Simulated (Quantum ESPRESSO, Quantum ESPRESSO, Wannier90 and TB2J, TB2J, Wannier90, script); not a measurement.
# MnO: a test of exchange couplings that could not be completed

Aim: exchange couplings of MnO from a Wannier model, and a test of them on the energies of other orders.

Program: Quantum ESPRESSO, Wannier90 and TB2J. Level of theory: PBE, plane waves, collinear spins. Results are calculated unless marked as measured.

Most raw output is cut from this account.

## Step 1: The starting structure

It takes space group Fm-3m (No. 225, cubic). The conventional cell has a = 4.446 Å, b = 4.446 Å, c = 4.446 Å, α = 90.00°, β = 90.00°, γ = 90.00°. Nearest to Mn lie 6 O at 2.22 Å. Nearest to O lie 6 Mn at 2.22 Å. Farther neighbours and most contacts between anions are not listed.

As a file:

```cif
data_structure
_symmetry_space_group_name_H-M 'Fm-3m'
_symmetry_Int_Tables_number 225
_cell_length_a 4.4460
_cell_length_b 4.4460
_cell_length_c 4.4460
_cell_angle_alpha 90.000
_cell_angle_beta 90.000
_cell_angle_gamma 90.000
_cell_volume 87.88
loop_
_atom_site_label
_atom_site_type_symbol
_atom_site_symmetry_multiplicity
_atom_site_Wyckoff_symbol
_atom_site_fract_x
_atom_site_fract_y
_atom_site_fract_z
_atom_site_occupancy
Mn1 Mn 4 a 0.00000 0.00000 0.00000 1
O1 O 4 b 0.50000 0.00000 0.00000 1
```

The cell is taken from the Crystallography Open Database. 

## Step 2: Collinear state

Isotropic couplings come from the two spin channels of a collinear state, so this run has no spin–orbit coupling. It also sets the energy scale for the windows.

Starting order: parallel moments.

File scf.in:

```
&control
  calculation = 'scf', prefix = 'w', outdir = './tmp', pseudo_dir = './pseudo'
/
&system
  ibrav = 0, nat = 2, ntyp = 2
  ecutwfc = 98
  occupations = 'smearing', smearing = 'fd', degauss = 0.003675
  nbnd = 17
  nspin = 2
  starting_magnetization(1) = 0.450
/
&electrons
  conv_thr = 1e-09, mixing_beta = 0.4, mixing_mode = 'plain', electron_maxstep = 100
/
CELL_PARAMETERS angstrom
 0.00000000 2.22300000 2.22300000
 2.22300000 0.00000000 2.22300000
 2.22300000 2.22300000 0.00000000
ATOMIC_SPECIES
 Mn 1.0 Mn.upf
 O 1.0 O.upf
ATOMIC_POSITIONS crystal
 Mn 0.00000000 0.00000000 0.00000000
 O 0.50000000 0.50000000 0.50000000
K_POINTS automatic
 6 6 6 0 0 0
```

Run with:

```sh
$ OMP_NUM_THREADS=1 mpirun -n 4 pw.x -nk 4 -in scf.in > scf.out
```

Run time: 6.8 s. Hardware: 4 MPI ranks of Arm Neoverse V1, shared host.

Read from the output:

```
Fermi energy           : 13.44 eV
magnetization          : 4.79 μB
absolute magnetization : 4.79 μB
```

Spin moment in the sphere by atom:

| atom | spin moment in the sphere (μB) |
| --- | --- |
| Mn1 | 4.08 |
| O2 | 0.23 |

The run ends ferromagnetic, in the typed pattern.

## Step 3: States on the Wannier mesh

This interface needs every point of a uniform mesh, without symmetry, and many empty states for the outer window.

File nscf.in:

```
&control
  calculation = 'nscf', prefix = 'w', outdir = './tmp', pseudo_dir = './pseudo', verbosity = 'low'
/
&system
  ibrav = 0, nat = 2, ntyp = 2
  ecutwfc = 98
  occupations = 'smearing', smearing = 'fd', degauss = 0.003675
  nbnd = 21
  nspin = 2
  starting_magnetization(1) = 0.450
  nosym = .true., noinv = .true.
/
&electrons
  conv_thr = 1e-09, mixing_beta = 0.4, mixing_mode = 'plain', electron_maxstep = 100, diago_full_acc = .true.
/
CELL_PARAMETERS angstrom
 0.00000000 2.22300000 2.22300000
 2.22300000 0.00000000 2.22300000
 2.22300000 2.22300000 0.00000000
ATOMIC_SPECIES
 Mn 1.0 Mn.upf
 O 1.0 O.upf
ATOMIC_POSITIONS crystal
 Mn 0.00000000 0.00000000 0.00000000
 O 0.50000000 0.50000000 0.50000000
K_POINTS crystal
125
 0.0000000000 0.0000000000 0.0000000000 0.00800000
 0.0000000000 0.0000000000 0.2000000000 0.00800000
 0.0000000000 0.0000000000 0.4000000000 0.00800000
 ... (the rest of the uniform mesh)
```

Run with:

```sh
$ OMP_NUM_THREADS=1 mpirun -n 4 pw.x -nk 4 -in nscf.in > nscf.out
```

Elapsed: 30 s, on 4 MPI ranks.

## Step 4: The interface to Wannier90, spin up

Overlaps and projections are written for Wannier90; the same call with spin_component = 'down' serves the other channel.

File pw2wan.in:

```
&inputpp
  outdir = './tmp', prefix = 'w', seedname = 'w_up'
  write_mmn = .true., write_amn = .true., spin_component = 'up'
/
```

Run with:

```sh
$ OMP_NUM_THREADS=1 mpirun -n 4 pw2wannier90.x -in pw2wan.in > pw2wannier90_up.out
```

The job ended after 11 s (4 MPI ranks).

## Step 5: Subspace and localisation, spin up

Wannier90 first disentangles the subspace, then fixes the gauge.

File w_up.win:

```
num_wann = 10
num_bands = 17
exclude_bands = 1-4
dis_win_max = 33.02
dis_froz_max = 16.44
dis_num_iter = 200
dis_conv_tol = 1e-7
dis_mix_ratio = 0.8
num_iter = 100
conv_tol = 1e-6
conv_window = 4
num_print_cycles = 50
guiding_centres = true
write_hr = true
write_xyz = true
begin projections
f=0.000000,0.000000,0.000000:s;d
f=0.500000,0.500000,0.500000:s;p
end projections
begin unit_cell_cart
ang
 0.00000000 2.22300000 2.22300000
 2.22300000 0.00000000 2.22300000
 2.22300000 2.22300000 0.00000000
end unit_cell_cart
begin atoms_frac
Mn 0.00000000 0.00000000 0.00000000
O 0.50000000 0.50000000 0.50000000
end atoms_frac
mp_grid = 5 5 5
begin kpoints
 0.0000000000 0.0000000000 0.0000000000
 0.0000000000 0.0000000000 0.2000000000
 0.0000000000 0.0000000000 0.4000000000
 ... (the rest of the uniform mesh)
end kpoints
```

Run with:

```sh
$ OMP_NUM_THREADS=1 mpirun -n 4 wannier90.x w_up > wannier90_up.out
```

Numbers from this step:

```yaml
gauge_invariant_spread: 6.465 Å²
diagonal_spread: 0 Å²
off_diagonal_spread: 1.048 Å²
total_spread: 7.513 Å²
```

Interpolated by postw90 (geninterp) along a path through the zone, the model misses the run's bands near the Fermi energy by 87 meV r.m.s. (274 meV at most).

## Step 6: Wannier90, spin down

w_dn.win is the same file as w_up.win; the overlaps are those of the other spin channel.

Run with:

```sh
$ OMP_NUM_THREADS=1 mpirun -n 4 wannier90.x w_dn > wannier90_dn.out
```

This step gave:

```yaml
gauge_invariant_spread: 7.219 Å²
diagonal_spread: 0 Å²
off_diagonal_spread: 1.218 Å²
total_spread: 8.437 Å²
```

Interpolated by postw90 (geninterp) along a path through the zone, the model misses the run's bands near the Fermi energy by 13 meV r.m.s. (80 meV at most).

## Step 7: Couplings by TB2J

Run with:

```sh
$ OMP_NUM_THREADS=1 wann2J.py --posfile POSCAR --efermi 13.4431 --kmesh 9 9 9 --elements Mn --prefix_up w_up --prefix_down w_dn --emin -21.5 --nz 60 --rcut 8 --np 1 --output_path TB2J_results > tb2j.out
```

The first shells as TB2J gives them (meV; mean, least and largest), not tested:

| pair | distance (Å) | pairs | mean | least | largest |
| --- | --- | --- | --- | --- | --- |
| Mn-Mn | 3.144 | 12 | -5.55 | -5.64 | -5.46 |
| Mn-Mn | 4.446 | 6 | -5.02 | -5.02 | -5.02 |
| Mn-Mn | 5.445 | 24 | -0.0211 | -0.0319 | 0.0019 |
| Mn-Mn | 6.288 | 12 | 0.00298 | -0.0172 | 0.0231 |
| Mn-Mn | 7.030 | 24 | -0.141 | -0.196 | -0.0857 |

## Step 8: Order ferro +

File order.in:

```
&control
  calculation = 'scf', prefix = 'w', outdir = './tmp', pseudo_dir = './pseudo'
/
&system
  ibrav = 0, nat = 2, ntyp = 2
  ecutwfc = 98
  occupations = 'smearing', smearing = 'fd', degauss = 0.003675
  nspin = 2
  starting_magnetization(1) = 0.450
/
&electrons
  conv_thr = 1e-07, mixing_beta = 0.25, mixing_mode = 'local-TF', electron_maxstep = 100
/
CELL_PARAMETERS angstrom
 0.00000000 2.22300000 2.22300000
 2.22300000 0.00000000 2.22300000
 2.22300000 2.22300000 0.00000000
ATOMIC_SPECIES
 Mn 1.0 Mn.upf
 O 1.0 O.upf
ATOMIC_POSITIONS crystal
 Mn 0.00000000 0.00000000 0.00000000
 O 0.50000000 0.50000000 0.50000000
K_POINTS automatic
 12 12 12 0 0 0
```

Run with:

```sh
$ OMP_NUM_THREADS=1 mpirun -n 4 pw.x -nk 4 -in order.in > order.out
```

The job ended after 21 s (4 MPI ranks).

The run ends ferromagnetic, with a largest moment of 4.11 μB and 0.003 eV an atom from the first run.

## Step 9: Order antiferro q=(0,0,1/2) +−

File order.in:

```
&control
  calculation = 'scf', prefix = 'w', outdir = './tmp', pseudo_dir = './pseudo'
/
&system
  ibrav = 0, nat = 4, ntyp = 3
  ecutwfc = 98
  occupations = 'smearing', smearing = 'fd', degauss = 0.003675
  nspin = 2
  starting_magnetization(1) = 0.450
  starting_magnetization(2) = -0.450
/
&electrons
  conv_thr = 1e-07, mixing_beta = 0.25, mixing_mode = 'local-TF', electron_maxstep = 100
/
CELL_PARAMETERS angstrom
 0.00000000 2.22300000 2.22300000
 2.22300000 0.00000000 2.22300000
 4.44600000 4.44600000 0.00000000
ATOMIC_SPECIES
 Mn1 1.0 Mn.upf
 Mn2 1.0 Mn.upf
 O 1.0 O.upf
ATOMIC_POSITIONS crystal
 Mn1 0.00000000 0.00000000 0.00000000
 Mn2 0.00000000 0.00000000 0.50000000
 O 0.50000000 0.50000000 0.25000000
 O 0.50000000 0.50000000 0.75000000
K_POINTS automatic
 12 12 6 0 0 0
```

The job ended after 2.2 min (4 MPI ranks).

The run ends antiferromagnetic, with a largest moment of 4.09 μB and -0.072 eV an atom from the first run.

## Step 10: Order antiferro q=(0,1/2,1/2) +−

This run holds the same structure in another cell (b 3.144 → 6.288 Å, c 6.288 → 5.445 Å, α 60.0 → 30.0°, β 60.0 → 54.7°).

order.in: that of step 9 with these lines changed.

```diff
@@ -16,4 +16,4 @@
  0.00000000 2.22300000 2.22300000
- 2.22300000 0.00000000 2.22300000
- 4.44600000 4.44600000 0.00000000
+ 4.44600000 0.00000000 4.44600000
+ 4.44600000 2.22300000 2.22300000
 ATOMIC_SPECIES
@@ -24,6 +24,6 @@
  Mn1 0.00000000 0.00000000 0.00000000
- Mn2 0.00000000 0.00000000 0.50000000
- O 0.50000000 0.50000000 0.25000000
- O 0.50000000 0.50000000 0.75000000
+ Mn2 0.00000000 0.50000000 0.00000000
+ O 0.50000000 0.00000000 0.50000000
+ O 0.50000000 0.50000000 0.50000000
 K_POINTS automatic
- 12 12 6 0 0 0
+ 12 12 12 0 0 0
```

Elapsed: 6.7 min, on 4 MPI ranks; 27 min of CPU time.

The run ends antiferromagnetic, with a largest moment of 4.14 μB and -0.038 eV an atom from the first run.

## Step 11: What came out

```json
{
  "test of the couplings": "not completed"
}
```

In words: The Wannier model misses the run's bands near the Fermi energy by more than the limits of 50 meV r.m.s. or 400 meV, so its couplings aren't tested.

[Logs and program files are shortened in this print: banners, set-up blocks, solver, clock and traceback lines can be left out without a mark of their own.]

[Logs are printed without paths, hosts, clocks, repeated set-up lines and the standing remarks that a program may print on its own settings, such as how far it seeks lower states.]

[Hosts, paths, dates, database ids (printed as entryN), source tags and the programs' standing remarks are cut or masked in the printed files.]

[Where a cell is said to come from a database of computed structures, the database is the Materials Project.]

[Lattice constants of own cells that a recipe calls measured were typed without a cited source.]

[This study's Quantum ESPRESSO runs used version 7.5.]
